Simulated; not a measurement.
# MgF2 (P4_2/mnm): Ta_Mg, q = −1, part 2 of 2

Wanted: the geometry of Ta_Mg at charge −1 in MgF2 (P4_2/mnm), and the states that it brings. We take a cell of 72 host atoms with 1 Mg taken out and 1 Ta put in.

Plane-wave PAW DFT, PBEsol; relaxation and single points of a defect supercell at fixed charge in a uniform background.

So far: Set-up; Geometry, PBEsol.

## 2. Geometry, PBEsol (continued)

Level of this step: plane-wave PAW DFT, PBEsol; relaxation of all atoms of a defect supercell at fixed charge in a uniform background; PAW set soft_1.

The steps of the relaxation:

```csv
step,energy less that of the first step (eV),largest force component (eV/Å)
1,0.0000,3.6938
2,-1.4863,1.7213
3,-2.2256,0.3298
4,-2.3383,0.1636
5,-2.3535,0.1014
6,-2.3610,0.0687
7,-2.3635,0.0117
8,-2.3635,0.0117
```

The atoms that moved most (Å, from the sites as typed, ahead of the random displacement, the mean shift of all atoms taken out):

```csv
atom,dx,dy,dz,length
F15,-0.358,0.192,-0.003,0.406
F71,0.352,-0.187,0.003,0.399
F54,0.228,0.190,0.197,0.356
F28,-0.223,-0.188,-0.194,0.351
F48,0.220,0.182,-0.196,0.346
F34,-0.216,-0.179,0.194,0.341
F53,0.076,-0.072,0.000,0.105
F33,-0.072,0.069,0.000,0.100
```

The largest force component ends at 0.0117 eV/Å, within the tolerance of 0.02 eV/Å. The energy fell by 2.36 eV, counted from the randomly displaced start.

Neighbours of Ta68 at the end:

```csv
atom,distance (Å)
F15,2.142
F71,2.143
F48,2.189
F34,2.190
F54,2.190
F28,2.191
Mg56,3.127
Mg62,3.128
```

## 3. Single point on the relaxed structure

Defect states can disperse in a cell of this size, so the energy is taken again at a 2×2×2 shifted mesh, on the relaxed structure. This run also reports how far each state near the gap is spread, and the spin density at the nuclei.

The sampling is now a 2×2×2 shifted mesh.

The input, qm1_M2.point/input.yaml:

```yaml
crystal:
  checkpoint: "../qm1_M2.relax.run"
  host: checkpoint
total_charge: -1
basis:
  ecutwfc: 420
  xc_grid: 2
hamiltonian:
  xc: pbesol
  pseudopotentials: { kind: paw, paw: { folder: soft_1 }, xc_functional: pbe }
kpoints:
  mp_grid: { grid: [2, 2, 2], shift: [0.5, 0.5, 0.5] }
magnetization:
  spin_polarized: true
  initial_magnetization: 2
  spin_locking: { lock_magnetization: hard }
scf:
  occupations: { method: fermi_dirac, width: 0.01 }
  max_iter: 60
output:
  forces: true
  eigenvalues: true
  charged_corrections:
    epsilon: [2.03, 2.03, 2.06]
    static_epsilon: [5.73, 5.73, 4.84]
    defect_position: [0.5, 0.5, 0.666667]
  eigenstates: { localisation: true }
  populations: true
  efg: {}
checkpoint:
  read: "../qm1_M2.relax.run"
  write: "../qm1_M2.point.run"
  compress: false
  write_wavefunctions: false
  write_every: 100000
```

On the command line:

```console
$ dft run input.yaml --threads 4 --pin off --max-ram 15073MiB --backend cpu --events-out ev --progress --plain --runs-dir out
```

Numbers of over 12 decimals in the logs are rounded to 6 here.

The program printed:

```text
[...]
crystal.checkpoint: the structure is that of <dir>, a `relax` run, at its step 8: its result, under pbesol at a charge of -1 e; 72 atoms read, 0 with a starting moment; crystal.structure_sha256 for this input is
Ta: output.efg is read without spin–orbit coupling, which moves field gradients at and beside such atoms by some per cent and up to a factor of two; PAW files take it under magnetization.noncollinear and magnetization.spin_orbit
[...]
Crystal: 72 atoms, lattice volume = 791.292 Å³
Basis set: ecut = 420 eV, 15483 PW (Γ), exchange–correlation on 128×128×128 points (8 copies of the dense FFT grid, shifted against one another)
Bands: 363, of which v1, the nominal top of the filled ones, is band 290 counted from 1 (289 counted from 0)
Symmetry: 1 space group operations
[...]
k-points: 4 of 8 (time reversal used)
[...]
Starting moments: Σ|m| = 2 μB on 72 of 72 sites; this step starts from the density that it was given
[...]
SCF iter   7: F=-92309.030977 eV  HF=-92309.030977 eV  |F-HF|=8.44e-10  |Δ(HF+E_count)|=   9.52e-9  Δρ=3.65e-7 (↑3.65e-7 ↓3.63e-7)  dr2=2.16e-9  dr2_m=1.47e-10  M=2.000 μB ∫|m|=2.601 μB  ethr=2.59e-12  ⟨swp⟩=3.0  Hψ=6824  notcnv=0
SCF 1 converged in 7 iterations: F = -92309.030977 eV  dr2 = 2.16e-9
[...]
SCF converged after 7 iterations
Stability checked in part: among states of this total moment the steps that led to this state did not find it unstable. No probe was made; neither looks for a lower state of another moment (fixed_total_moment; see scf.lower_state_search)
Magnetization: 2.0000 μB (291.0000 up, 289.0000 down)
Absolute magnetization: 2.6077 μB (∫|ρ↑−ρ↓|, with the PAW one-centre terms)
[...]
Per-site moments (μB) at R_I (Å): [(-0.000781964, 0.814211), (-0.000700391, 0.816093), (-6.669247150177631e-5, 0.814576), [... 69 left out ...]
Free energy (F): -92309.030977 eV
[...]
Internal energy: -92309.030977 eV  (E = F + TS)
E sigma→0 (E₀):  -92309.030977 eV
Fermi energy:    9.754428 (↑ 9.550392, ↓ 9.874209) eV
[...]
--- Forces (eV/Å), atoms counted from 1 ---
  atom   1  Mg     0.00487504     0.00897522     0.00472670
  atom   2  Mg    -0.00346788     0.00116799    -0.00245135
  [... 12 atoms left out ...]
  atom  15  F     -0.00752218     0.00405025     0.00544210
  [... 12 atoms left out ...]
  atom  28  F     -0.00300915     0.01102073     0.01640939
  [... 5 atoms left out ...]
  atom  34  F     -0.00775615     0.00291946    -0.00456867
  [... 13 atoms left out ...]
  atom  48  F      0.00761876    -0.00110631     0.00710733
  [... 2 atoms left out ...]
  atom  51  F     -0.00079690    -0.00775642    -0.00051717
  [... 2 atoms left out ...]
  atom  54  F      0.00195314    -0.00679260    -0.01901133
  [... 1 atom left out ...]
  atom  56  Mg    -0.00772828     0.00873392     0.00346743
  [... 5 atoms left out ...]
  atom  62  Mg     0.00282149    -0.00371144    -0.00264599
  [... 5 atoms left out ...]
  atom  68  Ta    -0.00491706     0.00192835    -0.00264214
  [... 2 atoms left out ...]
  atom  71  F      0.00872303    -0.00193987    -0.00471769
  [... 1 atom left out ...]
  max |Σ_I F_I| component: 5.80e-7 eV/Å
--- PAW observables at the nuclei: V_zz in 10²¹ V/m², potentials from the cell's mean, atoms counted from 1 ---
  [... 28 lines on atoms farther from the defect left out ...]
  atom  15  F  V_zz =    -5.355844   η = 0.8793   by run symmetry: allowed
            electrostatic potential = -735.870922 V   contact ρ = 3115.658882 e/Å³   contact ρ_s (e/Å³): all electrons -0.235180, valence -0.194122
  [... 24 lines on atoms farther from the defect left out ...]
  atom  28  F  V_zz =    -5.960487   η = 0.6144   by run symmetry: allowed
[...]
atom  34  F  V_zz =    -5.980006   η = 0.6145   by run symmetry: allowed
[...]
atom  48  F  V_zz =    -5.972555   η = 0.6080   by run symmetry: allowed
[...]
atom  51  F  V_zz =    -5.164724   η = 0.3659   by run symmetry: allowed
[...]
atom  54  F  V_zz =    -5.954488   η = 0.6097   by run symmetry: allowed
[...]
atom  56  Mg V_zz =    +0.675892   η = 0.2894   by run symmetry: allowed
[...]
atom  62  Mg V_zz =    +0.676581   η = 0.2924   by run symmetry: allowed
[...]
atom  68  Ta V_zz =    +8.563714   η = 0.4603   by run symmetry: allowed
[...]
atom  71  F  V_zz =    -5.379385   η = 0.8736   by run symmetry: allowed
[...]
F Makov-Payne    = n/a  (the rows are of the electrons' constant alone; dft place-levels tells what screens the charge)
[...]
--- Band table (eV; the first three rows and the last of 8) ---
[...]
[... further k-points left out ...]
--- Löwdin populations: 72 sites ---
  site symbol       q [e]    m [muB]
     0     Mg      8.3565    -0.0068
     1     Mg      8.3526    -0.0054
  [... 12 atoms left out ...]
    14      F      7.6439     0.0166
  [... 12 atoms left out ...]
    27      F      7.6564     0.0142
  [... 5 atoms left out ...]
    33      F      7.6561     0.0146
  [... 13 atoms left out ...]
    47      F      7.6558     0.0147
  [... 2 atoms left out ...]
    50      F      7.7778    -0.0009
  [... 2 atoms left out ...]
    53      F      7.6560     0.0143
  [... 1 atom left out ...]
    55     Mg      8.3760    -0.0113
  [... 5 atoms left out ...]
    61     Mg      8.3760    -0.0113
  [... 5 atoms left out ...]
    67     Ta     12.4617     2.1881
  [... 2 atoms left out ...]
    70      F      7.6445     0.0164
  [... 1 atom left out ...]
  spilling = 0.004316 (of n_electrons = 580.000000)
```

Run time: 3.4 min. Hardware: 4 threads of Intel Xeon Platinum 8259CL at 2.50GHz (Skylake/Cascade Lake), shared host; peak memory 5.5 GiB; 12 min of CPU time.

Under PBEsol at a 2×2×2 shifted mesh the largest force component on this structure is 0.02 eV/Å.

From eigenstates.tsv, first k-point; energies on the run's zero. The participation number counts the atoms that a state is spread over, of 72; bands count from 0.

```csv
spin,band,energy (eV),occupation,participation,largest share on,share
down,283,2.100,1.00,32.3,F39,0.07
down,284,2.136,1.00,25.3,F12,0.09
down,285,2.167,1.00,28.1,F18,0.07
down,286,2.183,1.00,23.1,F39,0.10
down,287,2.349,1.00,43.7,F39,0.04
down,288,9.473,1.00,11.9,Ta68,0.26
down,289,10.299,0.00,13.5,Ta68,0.26
down,290,10.747,0.00,2.6,Ta68,0.60
down,291,10.809,0.00,2.4,Ta68,0.63
down,292,11.020,0.00,51.8,F33,0.04
down,293,11.220,0.00,57.3,F65,0.03
up,285,2.163,1.00,28.2,F18,0.07
up,286,2.180,1.00,23.2,F39,0.10
up,287,2.347,1.00,43.3,F39,0.04
up,288,8.810,1.00,3.3,Ta68,0.54
up,289,9.052,1.00,2.3,Ta68,0.65
up,290,9.069,1.00,2.1,Ta68,0.67
up,291,10.039,0.00,31.1,Ta68,0.15
up,292,10.967,0.00,48.9,Ta68,0.05
up,293,11.101,0.00,37.0,Ta68,0.12
up,294,11.232,0.00,60.8,Ta68,0.03
up,295,11.732,0.00,11.0,Ta68,0.28
```

Under PBEsol at the first k-point of a 2×2×2 shifted mesh, the highest filled state is spin down, spread over 12 of 72 atoms, and the lowest empty one, 0.57 eV above it, is spin up, spread over 31 of 72 atoms.

Löwdin populations of the atoms near the centre, and their excess over far atoms of the same element, which can also hold differences between inequivalent host sites (the log counts sites from 0):

```csv
atom,distance from the centre (Å),electrons,excess
Ta68,0.00,12.462,-
F71,2.14,7.644,-0.135
F15,2.14,7.644,-0.135
F48,2.19,7.656,-0.123
F28,2.19,7.656,-0.123
F34,2.19,7.656,-0.123
F54,2.19,7.656,-0.123
Mg62,3.12,8.376,0.020
```

The largest moments in the atoms' spheres: Ta68 0.95, F15 0.02, F71 0.02, F48 0.02, F34 0.02, F54 0.02 μB.

Isotropic hyperfine couplings from the contact spin densities (Fermi contact term with core polarisation, no dipolar part), the largest:

```csv
atom,isotope,distance from the centre (Å),contact spin density (e/Å³),A (MHz)
Ta68,181Ta,0.00,-4.84,-194.5
F53,19F,3.62,-0.313,-97.6
F33,19F,3.62,-0.308,-96.0
F16,19F,4.12,-0.252,-78.4
F10,19F,4.12,-0.249,-77.6
F66,19F,4.12,-0.249,-77.6
F72,19F,4.13,-0.246,-76.8
F15,19F,2.14,-0.235,-73.3
F71,19F,2.14,-0.232,-72.3
F54,19F,2.19,-0.230,-71.8
```

From the caveats of place-levels on the PBEsol run of this state at a 2×2×2 shifted mesh, each cut to its opening words:

- charge −1 (2 μB): a band-filling correction moves a carrier to the host's band edge, which changes its energy by -0.014 eV
- charge −1 (2 μB): its displacements don't fall off away from the defect: farther atoms stand 0.015 Å off the host's places

## 4. What came out

| Quantity | Value |
| --- | --- |
| charge | −1 |
| total moment | 2.00 μB, locked in the input |
| energy gained in the first finished relaxation of this state as set up | 2.36 eV, from the randomly displaced start |
| largest displacement from the ideal sites | 0.41 Å |
| neighbours of Ta68 | F 2.14, F 2.14, F 2.19, F 2.19, F 2.19, F 2.19 Å |
| move of Ta68 off its site | 0.00 Å |
| highest filled state at the first k-point | spin down, spread over 12 of 72 atoms |
| lowest empty state at the first k-point | 0.57 eV above it, spin up, spread over 31 of 72 atoms |

What this shows: At charge −1 the cell relaxes by 2.36 eV from its start (a figure that depends in part on that start) in its first finished relaxation; after the last one (PBEsol) atoms stand up to 0.41 Å from the ideal sites; at the first k-point the highest filled state is spread over 12 of 72 atoms and the lowest empty one lies 0.57 eV above it. place-levels (PBEsol) holds charge −1 at 2 μB (lowest) and 0 μB (0.32 eV over the lowest), and puts (0/−1) at 7.23 eV (with band filling) above the valence top, with a gap of 6.89 eV. The energy fell by 2.364 eV from the randomly displaced start; against the sites as typed, F15 ends farthest off, by 0.41 Å, once the mean shift is taken out. Against a neutral run at the same places, place-levels reads the difference in charge as narrow (0.76 Å where it is widest against the cell, wide from 1.59 Å); the carrier so read can be that of either run. Under PBEsol at a 2×2×2 shifted mesh, the place-levels run that reads this state adds a band-filling term of -0.01 eV, which it does where it finds carriers beyond a band edge of the host. What this leaves open: PBEsol makes the gap too small and tends to spread out bound carriers; spin–orbit coupling, which can matter with heavy atoms, is left out.

[Logs are printed without paths, hosts, clocks, repeated set-up lines and the standing remarks that a program may print on its own settings, such as how far it seeks lower states.]

[Hosts, paths, dates, database ids (printed as entryN), source tags and the programs' standing remarks are cut or masked in the printed files.]

[A defect's name tells the site on which it was built; relaxed atoms can leave that site.]

[For some hosts the program warned that the k-mesh of the response run may be too coarse for force constants and the static dielectric constant; such warnings are not shown here.]
